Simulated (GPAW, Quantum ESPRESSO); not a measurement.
**TiSe2 (P-3m1): the Ti L₃ absorption edge**

What does one-electron theory with a core hole give for the Ti L₃ edge of TiSe2 (P-3m1)?

Method: X-ray absorption from dipole matrix elements to empty bands, plane-wave PAW PBE, in GPAW 26.7.0.

## Step 1: Starting point

Symmetry: P-3m1, No. 164, trigonal system. Conventional cell: a = 3.536 Å, b = 3.536 Å, c = 6.004 Å, α = 90.00°, β = 90.00°, γ = 120.00°. Nearest to Se lie 3 Ti at 2.55 Å. Nearest to Ti lie 6 Se at 2.55 Å. Farther neighbours and most contacts between anions are not listed.

Coordinates:

```cif
data_structure
_symmetry_space_group_name_H-M 'P-3m1'
_symmetry_Int_Tables_number 164
_cell_length_a 3.5360
_cell_length_b 3.5360
_cell_length_c 6.0040
_cell_angle_alpha 90.000
_cell_angle_beta 90.000
_cell_angle_gamma 120.000
_cell_volume 65.01
loop_
_atom_site_label
_atom_site_type_symbol
_atom_site_symmetry_multiplicity
_atom_site_Wyckoff_symbol
_atom_site_fract_x
_atom_site_fract_y
_atom_site_fract_z
_atom_site_occupancy
Se1 Se 2 d 0.66667 0.33333 0.74480 1
Ti1 Ti 1 a 0.00000 0.00000 0.00000 1
```

## Step 2: The field without a hole

The ground state comes first: it tells whether the system has a gap, which decides how the excited electron is treated.

Input file scf.py:

```python
import numpy as np
from ase import Atoms
from ase.parallel import parprint, paropen
from gpaw import GPAW, PW, FermiDirac, Mixer, MixerDif, setup_paths
from gpaw.test import gen
setup_paths.insert(0, '.')
gen('Ti', name='nch2p', xcname='PBE', corehole=(2, 1, 0), write_xml=True)
from gpaw.mpi import world
world.barrier()

atoms = Atoms('Se2Ti',
    cell=[[3.536, 0, 0],
     [-1.768, 3.06226583, 0],
     [0, 0, 6.004]],
    scaled_positions=[[0.66666667, 0.33333333, 0.7448],
     [0.33333333, 0.66666667, 0.2552],
     [0, 0, 0]],
    pbc=True)
atoms.calc = calc = GPAW(legacy_gpaw=True, mode=PW(500, force_complex_dtype=True), xc='PBE', setups={2: 'nch2p'},
    kpts={'size': (8, 8, 4), 'gamma': True}, occupations=FermiDirac(0.05),
    charge=0, mixer=Mixer(0.1, 5, 50), maxiter=150,
    convergence={'density': 0.0001, 'eigenstates': 1e-6}, txt='scf.txt')
energy = atoms.get_potential_energy() + calc.get_reference_energy()
ef = calc.get_fermi_level()
out = dict(energy=energy, fermi=ef, forces=atoms.get_forces().tolist())
parprint(f'all-electron energy {energy:.4f} eV, Fermi level {ef:.4f} eV')
ev = np.array([[calc.get_eigenvalues(k, s) for k in range(len(calc.get_ibz_k_points()))] for s in range(calc.get_number_of_spins())])
out['homo'], out['lumo'], out['counts'] = ev[ev < ef].max(), ev[ev > ef].min(), sorted(set((ev < ef).sum((0, 2)).tolist()))
out['filled'] = (ev[:, 0] < ef).sum(1).tolist()
import json
with paropen('out.json', 'w') as f:
    json.dump(out, f)
```

On the command line:

```console
$ OMP_NUM_THREADS=1 mpirun -n 4 gpaw python scf.py
```

Numbers of over 12 decimals in the logs are rounded to 6 here.

What it wrote:

```text
Input parameters:
  convergence: {density: 0.0001,
                eigenstates: 1e-06}
  kpts: {gamma: True,
         size: (8, 8, 4)}
  maxiter: 150
  mixer: {backend: pulay,
          beta: 0.1,
          method: separate,
          nmaxold: 5,
          weight: 50}
  mode: {ecut: 500.0,
         force_complex_dtype: True,
         name: pw}
  occupations: {fixmagmom: False,
                name: fermi-dirac,
                width: 0.05}
  setups: {2: nch2p}
  xc: PBE

Initialize ...

[... PAW data sets ...]

Reference energy: -155431.079010  # eV

Spin-paired calculation

[... convergence settings ...]
Symmetries present (total): 8
  [... symmetry matrices ...]

256 k-points: 8 x 8 x 4 Monkhorst-Pack grid + [1/16,1/16,1/8]
50 k-points in the irreducible part of the Brillouin zone
       k-points in crystal coordinates                weights
   0:     0.00000000    0.00000000    0.00000000          1/256
   1:     0.00000000    0.00000000    0.25000000          2/256
   2:     0.00000000    0.00000000    0.50000000          1/256
   3:     0.12500000    0.00000000   -0.25000000          6/256
   4:     0.12500000    0.00000000    0.00000000          6/256
   5:     0.12500000    0.00000000    0.25000000          6/256
   6:     0.12500000    0.00000000    0.50000000          6/256
   7:     0.12500000    0.12500000    0.00000000          6/256
   8:     0.12500000    0.12500000    0.25000000          8/256
   9:     0.12500000    0.12500000    0.50000000          6/256
          ...
  49:     0.50000000    0.50000000    0.50000000          3/256

Wave functions: Plane wave expansion
  Cutoff energy: 500.000 eV
  Number of coefficients (min, max): 1633, 1672
  Pulay-stress correction: 0.000000 eV/Ang^3 (de/decut=0.000000)
  Using FFTW library
  Wavefunction extrapolation:
    Improved wavefunction reuse through dual PAW basis

Occupation numbers: Fermi-Dirac:
  width: 0.0500  # eV

Eigensolver
   Davidson(niter=2)

Densities:
  Coarse grid: 20*20*32 grid
  Fine grid: 40*40*64 grid
  Total Charge: 0.000000

Density mixing:
  Method: separate
  Backend: pulay
  Linear mixing parameter: 0.1
  old densities: 5
  Width of damping distribution: 1.1
  Damping of long wavelength oscillations: 50

[... Hamiltonian set-up ...]
Number of atoms: 3
Number of atomic orbitals: 21
Number of bands in calculation: 19
Number of valence electrons: 24
Bands to converge: occupied

... initialized

Initializing position-dependent things.

Density initialized from atomic densities
Creating initial wave functions:
  19 bands from LCAO basis set

            Se

         Se

       Ti

Atomic positions and initial magnetic moments

Positions:
   0 Se     1.768000    1.020755    4.471779    ( 0.0000,  0.0000,  0.0000)
   1 Se    -0.000000    2.041511    1.532221    ( 0.0000,  0.0000,  0.0000)
   2 Ti     0.000000    0.000000    0.000000    ( 0.0000,  0.0000,  0.0000)

Unit cell:
           periodic     x           y           z      points  spacing
  1. axis:    yes    3.536000    0.000000    0.000000    20     0.1531
  2. axis:    yes   -1.768000    3.062266    0.000000    20     0.1531
  3. axis:    yes    0.000000    0.000000    6.004000    32     0.1876

  Lengths:   3.536000   3.536000   6.004000
  Angles:   90.000000  90.000000 120.000000

Effective grid spacing dv^(1/3) = 0.1719

iter:   1   -17.327727
iter:   2   -17.127505   -1.99  -1.21
iter:   3   -17.017123   -2.45  -1.30
iter:   4   -16.963518   -2.15  -1.40
iter:   5   -17.026666   -2.16  -1.66
iter:   6   -16.975563   -2.40  -1.87
iter:   7   -16.975779   -3.71  -2.77
iter:   8   -16.975608c  -4.15  -2.82
iter:   9   -16.975384c  -4.87  -3.01
iter:  10   -16.975338c  -5.25  -3.40
iter:  11   -16.975327c  -6.36c -3.74
iter:  12   -16.975312c  -6.51c -3.83
iter:  13   -16.975314c  -7.35c -4.35c

Converged after 13 iterations.

Dipole moment: (-0.000000, 0.000000, -0.000000) |e|*Ang

Energy contributions relative to reference atoms: (reference = -155431.079010)

Kinetic:        +25.389765
Potential:      -26.303652
External:        +0.000000
XC:             -16.000710
Entropy (-ST):   -0.008232
Local:           -0.056602
SIC:             +0.000000
--------------------------
Free energy:    -16.979430
Extrapolated:   -16.975314

Showing only first 2 kpts
 Kpt  Band  Eigenvalues  Occupancy
  0    10      6.78816    0.00043
  0    11      6.80061    0.00034
  0    12      6.82564    0.00020
  0    13      6.82824    0.00019

  1    10      6.67399    0.00421
  1    11      6.70991    0.00206
  1    12      6.79676    0.00036
  1    13      6.82299    0.00021

Fermi level: 6.36595

No gap
No difference between direct/indirect transitions

Forces in eV/Ang:
  0 Se   -0.00000    0.01982   -0.10454
  1 Se   -0.00000   -0.01982    0.10454
  2 Ti    0.00000    0.00000    0.00000
Scalar-relativistic atomic PBE calculation for Ti (Titanium, Z=22)
Core hole in 2p state (2p occupation: 6.0)
600 radial gridpoints.
|------------------------------------------------|
|------------------------------------------------|
[... the atom generator's iteration count ...]

Energy contributions:
-------------------------
Kinetic:     +860.511654
XC:           -41.917692
Potential:  -1672.060769
-------------------------
Total:       -853.466807

state      eigenvalue         ekin         rmax
-----------------------------------------------
1s^2.0 :  -178.884102   236.117456        0.046
2s^2.0 :   -19.728922    40.906723        0.269
2p^6.0 :   -16.326572    39.665249        0.220
3s^2.0 :    -2.301366     8.380954        0.869
3p^6.0 :    -1.428160     7.112963        0.902
3d^2.0 :    -0.156485     3.683416        0.981
4s^2.0 :    -0.164137     0.832643        2.921
4p^0.0 :    -0.053893     0.437167        3.813
-----------------------------------------------
(units: Bohr and Hartree)

Generating PAW setup
Kinetic energy of the core from tauc = 796.397006
Cutoffs:
rc(s)=2.400
rc(p)=2.000
rc(d)=2.000
rc(vbar)=1.800
rc(comp)=2.300
rc(nct)=2.400

Kinetic energy of the core states: 792.039849
Charge: 0.0
Core electrons: 10.0
Valence electrons: 12.0
Pseudo-core charge: 0.000001
Shape function alpha=1.890
Pseudo-electron charge 6.356241
state    eigenvalue         norm
--------------------------------
3s(2) :    -2.301366     0.296262
4s(2) :    -0.164137     0.992018
3p(6) :    -1.428160     0.433832
4p(0) :    -0.053893     0.982293
3d(2) :    -0.156485     0.588344
*d    :     0.843515
--------------------------------

Diagonalizing with gridspacing h=0.050

state   all-electron     PAW
-------------------------------
3s:      -2.301366    -2.301666
3p:      -1.428160    -1.428851
3d:      -0.156485    -0.156983
*f:                    0.063889
-------------------------------
all-electron energy -155448.0543 eV, Fermi level 6.3660 eV
```

It took 9.6 s on 4 MPI ranks of Arm Neoverse V1, shared host; peak memory 0.18 GiB.

The mesh shows no gap, so the system is treated as a metal and the core electron is put at the Fermi level (neutral cell).

## Step 3: Spectrum without a core hole, Ti atom 3

This cheap baseline ignores the attraction of the hole: it shows the absorber's empty states as they are in the ground state. The data set with a hole of occupation 0 only carries the core orbital.

The absorber has 6 Se at 2.55 Å (octahedral, site symmetry -3m).

Input file xas.py:

```python
import numpy as np
from ase import Atoms
from ase.parallel import parprint, paropen
from gpaw import GPAW, PW, FermiDirac, Mixer, MixerDif, setup_paths
from gpaw.test import gen
setup_paths.insert(0, '.')
gen('Ti', name='nch2p', xcname='PBE', corehole=(2, 1, 0), write_xml=True)
from gpaw.mpi import world
world.barrier()

atoms = Atoms('Se2Ti',
    cell=[[3.536, 0, 0],
     [-1.768, 3.06226583, 0],
     [0, 0, 6.004]],
    scaled_positions=[[0.66666667, 0.33333333, 0.7448],
     [0.33333333, 0.66666667, 0.2552],
     [0, 0, 0]],
    pbc=True)
atoms.calc = calc = GPAW(legacy_gpaw=True, mode=PW(500, force_complex_dtype=True), xc='PBE', setups={2: 'nch2p'},
    kpts={'size': (11, 11, 6), 'gamma': True}, occupations=FermiDirac(0.1),
    charge=0, mixer=Mixer(0.1, 5, 50), maxiter=150,
    convergence={'density': 0.0001, 'eigenstates': 1e-6}, txt='scf.txt')
energy = atoms.get_potential_energy() + calc.get_reference_energy()
ef = calc.get_fermi_level()
out = dict(energy=energy, fermi=ef, forces=atoms.get_forces().tolist())
parprint(f'all-electron energy {energy:.4f} eV, Fermi level {ef:.4f} eV')
ev = np.array([[calc.get_eigenvalues(k, s) for k in range(len(calc.get_ibz_k_points()))] for s in range(calc.get_number_of_spins())])
out['homo'], out['lumo'], out['counts'] = ev[ev < ef].max(), ev[ev > ef].min(), sorted(set((ev < ef).sum((0, 2)).tolist()))
out['filled'] = (ev[:, 0] < ef).sum(1).tolist()

from ase.units import Ha
from gpaw.xas import dipole_matrix_elements
nb = int(calc.get_number_of_electrons() / 2) + 47
top, nb = nb, nb + 8 + nb // 12
nscf = calc.fixed_density(kpts={'size': (9, 9, 5), 'gamma': True}, nbands=nb,
    convergence={'bands': top, 'eigenstates': 5e-3}, maxiter=60, txt='nscf.txt')
cell = atoms.cell.array
ops = [cell.T @ U.T @ np.linalg.inv(cell.T) for U in nscf.wfs.kd.symmetry.op_scc]
E = np.arange(-25, 34, 0.1)
fwhm = np.interp(E, [4, 25], [0.9, 3.5])
Y, X, zero, highest = 0, 0, 1e9, 1e9
for spin in range(nscf.get_number_of_spins()):
    wfs = nscf.wfs
    mine = wfs.bd.get_slice()  # this rank's bands
    A = dipole_matrix_elements(wfs.setups[2])
    eps = np.zeros((wfs.kd.nibzkpts, nb))
    d = np.zeros((3, A.shape[1], wfs.kd.nibzkpts, nb), complex)
    for kpt in wfs.kpt_u:
        if kpt.s == spin and 2 in kpt.P_ani:
            eps[kpt.k, mine] = kpt.eps_n * Ha
            d[:, :, kpt.k, mine] = (kpt.weight * wfs.nspins / 2) ** 0.5 * np.inner(A, kpt.P_ani[2])
    world.sum(eps)
    world.sum(d)
    T = np.einsum('amkn,bmkn->abkn', d, d.conj()).real
    T = sum(np.einsum('ai,ijkn,bj->abkn', R, T, R) for R in ops) / len(ops)
    empty = eps > ef
    zero, highest = min(zero, eps[empty].min()), min(highest, eps[:, top - 1].min())
    lines = [(eps, T, empty)] if spin == 0 else lines + [(eps, T, empty)]
for eps, T, empty in lines:
    f = np.einsum('aakn->akn', T).reshape(3, -1)
    x = eps.ravel() - zero
    w = np.interp(x, E, fwhm) / 2.35482
    g = np.exp(-0.5 * ((E[:, None] - x) / w) ** 2) / (w * (2 * np.pi) ** 0.5)
    Y = Y + (f * empty.ravel()) @ g.T
    X = X + (f * ~empty.ravel()) @ g.T
out.update(E=E.round(2).tolist(), xas=Y.tolist(), xes=X.tolist(), zero=zero, valid=highest - zero, nk=len(eps), nb=nb)
for i in range(0, len(E), 10):
    parprint(f'{E[i]:7.2f}', *(f'{v:10.3e}' for v in Y[:, i]))
import json
with paropen('out.json', 'w') as f:
    json.dump(out, f)
```

On the command line:

```console
$ OMP_NUM_THREADS=1 mpirun -n 4 gpaw python xas.py
```

What it wrote:

```text
Input parameters:
  convergence: {density: 0.0001,
                eigenstates: 1e-06}
  kpts: {gamma: True,
         size: (11, 11, 6)}
  maxiter: 150
  mixer: {backend: pulay,
          beta: 0.1,
          method: separate,
          nmaxold: 5,
          weight: 50}
  mode: {ecut: 500.0,
         force_complex_dtype: True,
         name: pw}
  occupations: {fixmagmom: False,
                name: fermi-dirac,
[...]
*d    :     0.843515
--------------------------------

Diagonalizing with gridspacing h=0.050

state   all-electron     PAW
-------------------------------
3s:      -2.301366    -2.301666
3p:      -1.428160    -1.428851
3d:      -0.156485    -0.156983
*f:                    0.063889
-------------------------------
all-electron energy -155448.0586 eV, Fermi level 6.3128 eV
[...]
32.00  2.785e-04  2.932e-04  2.563e-04
  33.00  2.773e-04  2.918e-04  2.581e-04
[key lines of the parts left out:]
Converged after 14 iterations.
Dipole moment: (-0.000000, 0.000000, -0.000000) |e|*Ang
Free energy:    -16.993556
Fermi level: 6.31285
```

Run time: 34 s. Hardware: 4 MPI ranks; peak memory 0.3 GiB; 2.2 min of CPU time.

The Ti L₃ spectrum, Ti atom 3, no core hole (energy from the lowest empty level; intensity scaled to a mean of 1 over the first 20 eV; polarised curves are means over the symmetry-equivalent atoms):

```tsv
E (eV)	isotropic	ε ⊥ c	ε ∥ c
-2.0	0.00	0.00	0.00
-1.0	0.01	0.01	0.01
0.0	1.01	0.91	1.21
1.0	4.44	4.76	3.82
2.0	3.60	3.55	3.69
3.0	3.99	3.73	4.50
4.0	1.25	1.20	1.34
5.0	0.02	0.02	0.02
6.0	0.13	0.14	0.10
7.0	0.32	0.35	0.27
8.0	0.48	0.51	0.42
9.0	0.63	0.67	0.57
10.0	0.51	0.49	0.55
11.0	0.45	0.42	0.49
12.0	0.44	0.43	0.45
13.0	0.35	0.36	0.34
14.0	0.30	0.31	0.28
15.0	0.30	0.31	0.30
16.0	0.35	0.34	0.36
17.0	0.37	0.37	0.38
18.0	0.37	0.37	0.37
19.0	0.36	0.36	0.35
20.0	0.37	0.37	0.36
21.0	0.36	0.36	0.37
22.0	0.33	0.33	0.34
23.0	0.32	0.32	0.33
24.0	0.33	0.32	0.33
25.0	0.33	0.33	0.33
26.0	0.34	0.34	0.34
27.0	0.34	0.34	0.35
28.0	0.35	0.34	0.35
29.0	0.35	0.35	0.35
30.0	0.35	0.35	0.34
31.0	0.35	0.36	0.34
32.0	0.36	0.37	0.33
```

Main maxima below 30 eV (height): 1.5 eV (6.17), 3.1 eV (4.09) and 9.1 eV (0.64). At an L edge the dipole rule selects empty d (and weakly s) states on the absorber, and the strong line at the onset measures the empty part of its d band. 2p–3d multiplets, which reshape such L edges, aren't in a one-electron spectrum.

The same matrix elements for filled bands give the Ti L₃ emission of Ti atom 3 (ground-state approximation; energy from the lowest empty level, largest value 1):

```tsv
E (eV)	emission
-24.00	0.00
-23.25	0.00
-22.50	0.00
-21.75	0.00
-21.00	0.00
-20.25	0.00
-19.50	0.00
-18.75	0.00
-18.00	0.00
-17.25	0.00
-16.50	0.00
-15.75	0.00
-15.00	0.00
-14.25	0.00
-13.50	0.01
-12.75	0.02
-12.00	0.02
-11.25	0.00
-10.50	0.00
-9.75	0.00
-9.00	0.00
-8.25	0.00
-7.50	0.00
-6.75	0.00
-6.00	0.00
-5.25	0.05
-4.50	0.17
-3.75	0.21
-3.00	0.52
-2.25	0.98
-1.50	0.44
-0.75	0.25
0.00	0.10
0.75	0.00
1.50	0.00
2.25	0.00
3.00	0.00
```

Emission maxima: -2.4 eV (1.00).

## Step 4: Reference energy of the supercell

The photon energy needs a difference of total energies, so the cell and mesh of the coming hole run are first run without a hole.

scf.py: that of step 2 with these lines changed.

```diff
@@ -10,12 +10,21 @@
 
-atoms = Atoms('Se2Ti',
-    cell=[[3.536, 0, 0],
-     [-1.768, 3.06226583, 0],
-     [0, 0, 6.004]],
-    scaled_positions=[[0.66666667, 0.33333333, 0.7448],
-     [0.33333333, 0.66666667, 0.2552],
-     [0, 0, 0]],
+atoms = Atoms('Se8Ti4',
+    cell=[[-1.768, -3.06226583, -6.004],
+     [1.768, 3.06226583, -6.004],
+     [7.072, 0, 0]],
+    scaled_positions=[[0.46093333, 0.79426667, 0.16666667],
+     [0.96093333, 0.29426667, 0.16666667],
+     [0.46093333, 0.79426667, 0.66666667],
+     [0.96093333, 0.29426667, 0.66666667],
+     [0.53906667, 0.20573333, 0.83333333],
+     [0.03906667, 0.70573333, 0.83333333],
+     [0.53906667, 0.20573333, 0.33333333],
+     [0.03906667, 0.70573333, 0.33333333],
+     [0, 0, 0],
+     [0.5, 0.5, 0],
+     [0, 0, 0.5],
+     [0.5, 0.5, 0.5]],
     pbc=True)
-atoms.calc = calc = GPAW(legacy_gpaw=True, mode=PW(500, force_complex_dtype=True), xc='PBE', setups={2: 'nch2p'},
-    kpts={'size': (8, 8, 4), 'gamma': True}, occupations=FermiDirac(0.05),
+atoms.calc = calc = GPAW(legacy_gpaw=True, mode=PW(500, force_complex_dtype=True), xc='PBE', setups={8: 'nch2p'},
+    kpts={'size': (4, 4, 4), 'gamma': True}, occupations=FermiDirac(0.1),
     charge=0, mixer=Mixer(0.1, 5, 50), maxiter=150,
```

On the command line:

```console
$ OMP_NUM_THREADS=1 mpirun -n 4 gpaw python scf.py
```

What it wrote:

```text
Input parameters:
  convergence: {density: 0.0001,
                eigenstates: 1e-06}
  kpts: {gamma: True,
         size: (4, 4, 4)}
  maxiter: 150
  mixer: {backend: pulay,
          beta: 0.1,
          method: separate,
          nmaxold: 5,
          weight: 50}
  mode: {ecut: 500.0,
         force_complex_dtype: True,
         name: pw}
  occupations: {fixmagmom: False,
                name: fermi-dirac,
[...]
4s(2) :    -0.164137     0.992018
3p(6) :    -1.428160     0.433832
4p(0) :    -0.053893     0.982293
3d(2) :    -0.156485     0.588344
*d    :     0.843515
--------------------------------

Diagonalizing with gridspacing h=0.050

state   all-electron     PAW
-------------------------------
3s:      -2.301366    -2.301666
3p:      -1.428160    -1.428851
3d:      -0.156485    -0.156983
*f:                    0.063889
-------------------------------
all-electron energy -621792.1845 eV, Fermi level 6.3036 eV
[key lines of the parts left out:]
Converged after 14 iterations.
Dipole moment: (-0.000000, -0.000000, -0.000000) |e|*Ang
Free energy:    -67.924264
Fermi level: 6.30360
```

Run time: 1.8 min. Hardware: 4 MPI ranks; peak memory 0.38 GiB.

Reference energy: -621792.184 eV with the cores included.

(Part 1 of 2 ends here.)

[Banner, clock and machine lines of the logs are left out without a mark of their own.]

[Logs are printed without paths, hosts, clocks, repeated set-up lines and the standing remarks that a program may print on its own settings, such as how far it seeks lower states.]

[Hosts, paths, dates, database ids (printed as entryN), source tags and the programs' standing remarks are cut or masked in the printed files.]

[Lists of maxima count a maximum above −3 eV only where it reaches 4 % of the highest in the window and stands out from its surroundings by 2 % of it (1.5 % where it reaches 55 %); shoulders and weaker maxima are passed over, and of the rest the first, up to two pre-edge ones and the few strongest are named.]

[This study's Quantum ESPRESSO runs used version 7.5.]
